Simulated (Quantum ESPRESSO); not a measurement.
# Cs2ThCl6 (P-3m1): the Cl K absorption edge, part 2 of 3

What does one-electron theory with a core hole give for the Cl K edge of Cs2ThCl6 (P-3m1)?

Quantum ESPRESSO 7.5; X-ray absorption near-edge structure, plane-wave PAW PBEsol, one-electron final states by a Lanczos continued fraction.

So far. Step 2 (Ground state of the crystal): The mesh shows a gap of 3.83 eV, so the hole is first treated in a charged cell, without the excited electron. Step 3 (Spectrum without a core hole, Cl atom 4): Main maxima below 24 eV (height): 0.9 eV (1.09), 4.8 eV (1.40), 8.0 eV (1.48), 17.5 eV (1.28), 18.8 eV (1.34) and 21.3 eV (1.20). A K edge sees empty p states; the first features are Cl p mixed into the empty 5f states of Th, followed by its 6d bands.

## 6. The atom with a core hole

Level of this step: all-electron atom with a core hole and its PAW potential, PBEsol, scalar-relativistic (Quantum ESPRESSO).

The final state has one core electron fewer, so a PAW data set is made for an atom with that hole.

Contents of Cl.pbesol-nl-kjpaw-1sch.ld1.in:

```
&input
   title='Cl', zed=17., rel=1, iswitch=3, dft='PBESOL',
   config='1s1 2s2 2p6 3s2 3p6 3d-1'
/
&inputp
   file_pseudopw='Cl.pbesol-nl-kjpaw-1sch.UPF', author='',
   lpaw=.true.,
   pseudotype=3,
   lloc=2,
   which_augfun='PSQ',
   rmatch_augfun_nc=.true.,
   nlcc=.true.,
   new_core_ps=.true.,
   rcore=1.3,
   tm=.true.,
   zval=8,
   lgipaw_reconstruction=.true., use_paw_as_gipaw=.true.
/
5
3S  1  0  2.00  0.00  1.20  1.30  0.0
3S  1  0  0.00  6.20  1.20  1.30  0.0
3P  2  1  6.00  0.00  1.30  1.60  0.0
3P  2  1  0.00  3.20  1.30  1.60  0.0
3D  3  2  0.00  1.50  1.10  1.10  0.0
```

The run is started by

```
$ ld1.x < Cl.pbesol-nl-kjpaw-1sch.ld1.in > Cl.pbesol-nl-kjpaw-1sch.ld1.out
```

What it wrote:

```text
     [... banner and references ...]
PAW data will be used for GIPAW calculation
     --------------------------- All-electron run ----------------------------

     Cl
     scalar relativistic calculation

     atomic number is 17.00
     dft =PBESOL   lsd =0 sic =0 latt =0  beta=0.20 tr2=1.0E-14
     Exchange-correlation= PBESOL
                           (   1   4  10   8   0   0   0)
     mesh =1157 r(mesh) = 101.16842 a.u. xmin = -7.00 dx = 0.01250
     1 Ry =  13.60569312 eV, c = 137.03599908

     n l     nl                  e(Ry)          e(Ha)          e(eV)
     1 0     1S 1( 1.00)      -214.8373      -107.4187     -2923.0108
     2 0     2S 1( 2.00)       -20.9697       -10.4849      -285.3075
     2 1     2P 1( 6.00)       -16.9048        -8.4524      -230.0013
[...]
final scf error:  8.0E-15 reached in  22 iterations

     Etot =    -713.803486 Ry,    -356.901743 Ha,   -9711.791180 eV

     Ekin =     716.045379 Ry,     358.022689 Ha,    9742.293683 eV
     Encl =   -1745.460938 Ry,    -872.730469 Ha,  -23748.205875 eV
     Eh   =     361.818087 Ry,     180.909044 Ha,    4922.785864 eV
     Exc  =     -46.206014 Ry,     -23.103007 Ha,    -628.664852 eV

     normalization and overlap integrals

     s(1S/1S) =  1.000000  <r> =   0.0895  <r2> =    0.0107  r(max) =   0.0588
     s(1S/2S) = -0.001304
     s(1S/3S) = -0.000421
     s(2S/2S) =  1.000000  <r> =   0.4246  <r2> =    0.2139  r(max) =   0.3471
     s(2S/3S) = -0.000230
     s(2P/2P) =  1.000000  <r> =   0.3785  <r2> =    0.1778  r(max) =   0.2842
     s(2P/3P) = -0.000171
     s(3S/3S) =  1.000000  <r> =   1.4369  <r2> =    2.4055  r(max) =   1.1964
     s(3P/3P) =  1.000000  <r> =   1.6603  <r2> =    3.3259  r(max) =   1.2895

[...]
final scf error:  8.0E-15 reached in  22 iterations

     Etot =    -713.803486 Ry,    -356.901743 Ha,   -9711.791180 eV

     Ekin =     716.045379 Ry,     358.022689 Ha,    9742.293683 eV
     Encl =   -1745.460938 Ry,    -872.730469 Ha,  -23748.205875 eV
     Eh   =     361.818087 Ry,     180.909044 Ha,    4922.785864 eV
     Exc  =     -46.206014 Ry,     -23.103007 Ha,    -628.664852 eV

     normalization and overlap integrals

     s(1S/1S) =  1.000000  <r> =   0.0895  <r2> =    0.0107  r(max) =   0.0588
     s(1S/2S) = -0.001304
     s(1S/3S) = -0.000421
     s(2S/2S) =  1.000000  <r> =   0.4246  <r2> =    0.2139  r(max) =   0.3471
     s(2S/3S) = -0.000230
     s(2P/2P) =  1.000000  <r> =   0.3785  <r2> =    0.1778  r(max) =   0.2842
     s(2P/3P) = -0.000171
     s(3S/3S) =  1.000000  <r> =   1.4369  <r2> =    2.4055  r(max) =   1.1964
     s(3P/3P) =  1.000000  <r> =   1.6603  <r2> =    3.3259  r(max) =   1.2895

     ------------------------ End of All-electron run ------------------------

     ---------------------- Testing the pseudopotential ----------------------

     Cl
     scalar relativistic calculation

     atomic number is 17.00   valence charge is  8.00
     dft = SLA  PW   PSX  PSC   lsd =0 sic =0 latt =0  beta=0.20 tr2=1.0E-14
     mesh =1157 r(mesh) = 101.16842 xmin = -7.00 dx = 0.01250

     n l     nl             e AE (Ry)        e PS (Ry)    De AE-PS (Ry)
     1 0     3S   1( 2.00)       -1.69873       -1.69875        0.00002
     2 1     3P   1( 6.00)       -0.76032       -0.76033        0.00001

     eps = 6.3E-15  iter =  6

     Etot =    -713.803486 Ry,    -356.901743 Ha,   -9711.791180 eV
     Etotps =   -79.532717 Ry,     -39.766359 Ha,   -1082.097743 eV

     Ekin =      52.332043 Ry,      26.166022 Ha,     712.013722 eV
     Encl =    -121.946996 Ry,     -60.973498 Ha,   -1659.173404 eV
     Ehrt =      36.288244 Ry,      18.144122 Ha,     493.726706 eV
     Ecxc =     -46.206008 Ry,     -23.103004 Ha,    -628.664767 eV
     (Ecc =      -0.394436 Ry,      -0.197218 Ha,      -5.366578 eV)

     ---------------------- End of pseudopotential test ----------------------
```

Run time: 0.69 s. Hardware: 1 MPI rank of Arm Neoverse V1, shared host; peak memory 0.12 GiB.

Removing the core electron and adding it to the valence shell costs the free atom 2825.6 eV.

## 7. Cell with FCH, Cl atom 4

The holes are 6.0 Å apart. The excited electron is left out and a uniform background balances the charge.

Contents of scf.in:

```
&control
   calculation='scf', prefix='x', pseudo_dir='../pp', outdir='tmp', tprnfor=.true.
/
&system
   ibrav=0, nat=9, ntyp=4, nbnd=40
   ecutwfc=88, ecutrho=490
   occupations='fixed'
   tot_charge=1
/
&electrons
   conv_thr=9.0e-08, electron_maxstep=120
   mixing_beta=0.5
/
ATOMIC_SPECIES
Th 1.0 Th.pbesol-spfn-kjpaw.UPF
Cs 1.0 Cs.pbesol-spn-kjpaw.UPF
Cl0 1.0 Cl.pbesol-nl-kjpaw-1sch.UPF
Cl 1.0 Cl.pbesol-nl-kjpaw.UPF
CELL_PARAMETERS angstrom
  0.00000000 0.00000000 -6.03800000
  3.80700000 -6.59391742 0.00000000
  -3.80700000 -6.59391742 0.00000000
ATOMIC_POSITIONS crystal
Th   0.00000000 0.00000000 0.00000000
Cs   0.75000000 0.33333333 0.33333333
Cs   0.25000000 0.66666667 0.66666667
Cl0  0.25600000 0.17800000 0.17800000
Cl   0.25600000 0.17800000 0.64400000
Cl   0.25600000 0.64400000 0.17800000
Cl   0.74400000 0.82200000 0.35600000
Cl   0.74400000 0.82200000 0.82200000
Cl   0.74400000 0.35600000 0.82200000
K_POINTS automatic
3 3 3 0 0 0
```

The run is started by

```
$ OMP_NUM_THREADS=1 mpirun --oversubscribe --bind-to none -np 4 pw.x -nk 4 -in scf.in > scf.out
```

What it wrote:

```text
     [... banner and references ...]
[banner, memory and clock lines left out]
using ibrav=0 with symmetry is DISCOURAGED, use correct ibrav instead

     G-vector sticks info

     bravais-lattice index     =            0
     lattice parameter (alat)  =      11.4102  a.u.
     unit-cell volume          =    2045.7195 (a.u.)^3
     number of atoms/cell      =            9
     number of atomic types    =            4
     number of electrons       =        72.00
     number of Kohn-Sham states=           40
     kinetic-energy cutoff     =      88.0000  Ry
     charge density cutoff     =     490.0000  Ry
     scf convergence threshold =      9.0E-08
     mixing beta               =       0.5000
     number of iterations used =            8  plain     mixing
     Exchange-correlation= SLA  PW   PSX  PSC
                           (   1   4  10   8   0   0   0)

     celldm(1)=  11.410166  celldm(2)=   0.000000  celldm(3)=   0.000000
     celldm(4)=   0.000000  celldm(5)=   0.000000  celldm(6)=   0.000000

     crystal axes: (cart. coord. in units of alat)
               a(1) = (   0.000000   0.000000  -1.000000 )
               a(2) = (   0.630507  -1.092070   0.000000 )
               a(3) = (  -0.630507  -1.092070   0.000000 )

     reciprocal axes: (cart. coord. in units 2 pi/alat)
               b(1) = (  0.000000 -0.000000 -1.000000 )
               b(2) = (  0.793013 -0.457846  0.000000 )
               b(3) = ( -0.793013 -0.457846 -0.000000 )

     PseudoPot. #1 for Th:     Pseudo is Projector augmented-wave + core cor, Zval = 12.0

     PseudoPot. #2 for Cs:     Pseudo is Projector augmented-wave + core cor, Zval =  9.0

[...]
ethr =  1.84E-09,  avg # of iterations = 13.9

     total energy              =   -2242.64893802 Ry
     estimated scf accuracy    <       0.00000014 Ry

     iteration # 12     ecut=    88.00 Ry     beta= 0.50
     Davidson diagonalization with overlap
     ethr =  1.90E-10,  avg # of iterations = 12.3

     End of self-consistent calculation

          k = 0.0000-0.0000 0.0000 ( 28583 PWs)   bands (ev):

   -36.0333 -16.4129 -16.1633 -16.1271 -13.8872 -13.8604 -13.7860 -10.1981
    -9.9681  -9.7252  -9.6607  -9.6111  -3.8816  -3.6843  -3.4989  -3.0619
    -2.9855  -2.9576  -2.9420  -2.8234  -2.7127   0.3596   0.8665   1.0731
     1.1775   1.3621   1.5037   1.5629   1.6434   1.7698   1.7742   2.1348
     2.1393   2.3362   2.4623   2.5731   5.9918   6.0240   6.0675   6.2571

     [... bands of 9 further k-points ...]

     highest occupied, lowest unoccupied level (ev):     2.5731    5.9918

!    total energy              =   -2242.64893813 Ry
     total all-electron energy =    -89341.497373 Ry
     estimated scf accuracy    <       0.00000002 Ry

     The total energy is the sum of the following terms:
     one-electron contribution =     -60.97816518 Ry
     hartree contribution      =      62.90931493 Ry
     xc contribution           =    -178.56200386 Ry
     ewald contribution        =    -274.77480592 Ry
     one-center paw contrib.   =   -1791.24327810 Ry

     convergence has been achieved in  12 iterations

     Forces acting on atoms (cartesian axes, Ry/au):

     atom    1 type  1   force =     0.00000000    0.10519353    0.06541078
     atom    2 type  2   force =    -0.00000000   -0.01248760    0.00157740
     atom    3 type  2   force =    -0.00000000   -0.00076015   -0.00130938
[...]
atom    8 type  4   force =    -0.00000000   -0.05605983   -0.03886803
     atom    9 type  4   force =    -0.04699959    0.01765362   -0.03562639

     Total force =     0.186569     Total SCF correction =     0.000325

     XML data file, charge density, pseudopotentials, collected wavefunctions
```

Run time: 4.3 min. Hardware: 4 MPI ranks; peak memory 1.2 GiB; 17 min of CPU time.

Energy with the hole: -1215552.996 eV, cores included.

(Continued in part 3 of 3.)

[Banner, clock and machine lines of the logs are left out without a mark of their own.]

[Logs are printed without paths, hosts, clocks, repeated set-up lines and the standing remarks that a program may print on its own settings, such as how far it seeks lower states.]

[Hosts, paths, dates, database ids (printed as entryN), source tags and the programs' standing remarks are cut or masked in the printed files.]

[Lists of maxima count a maximum above −3 eV only where it reaches 4 % of the highest in the window and stands out from its surroundings by 2 % of it (1.5 % where it reaches 55 %); shoulders and weaker maxima are passed over, and of the rest the first, up to two pre-edge ones and the few strongest are named.]
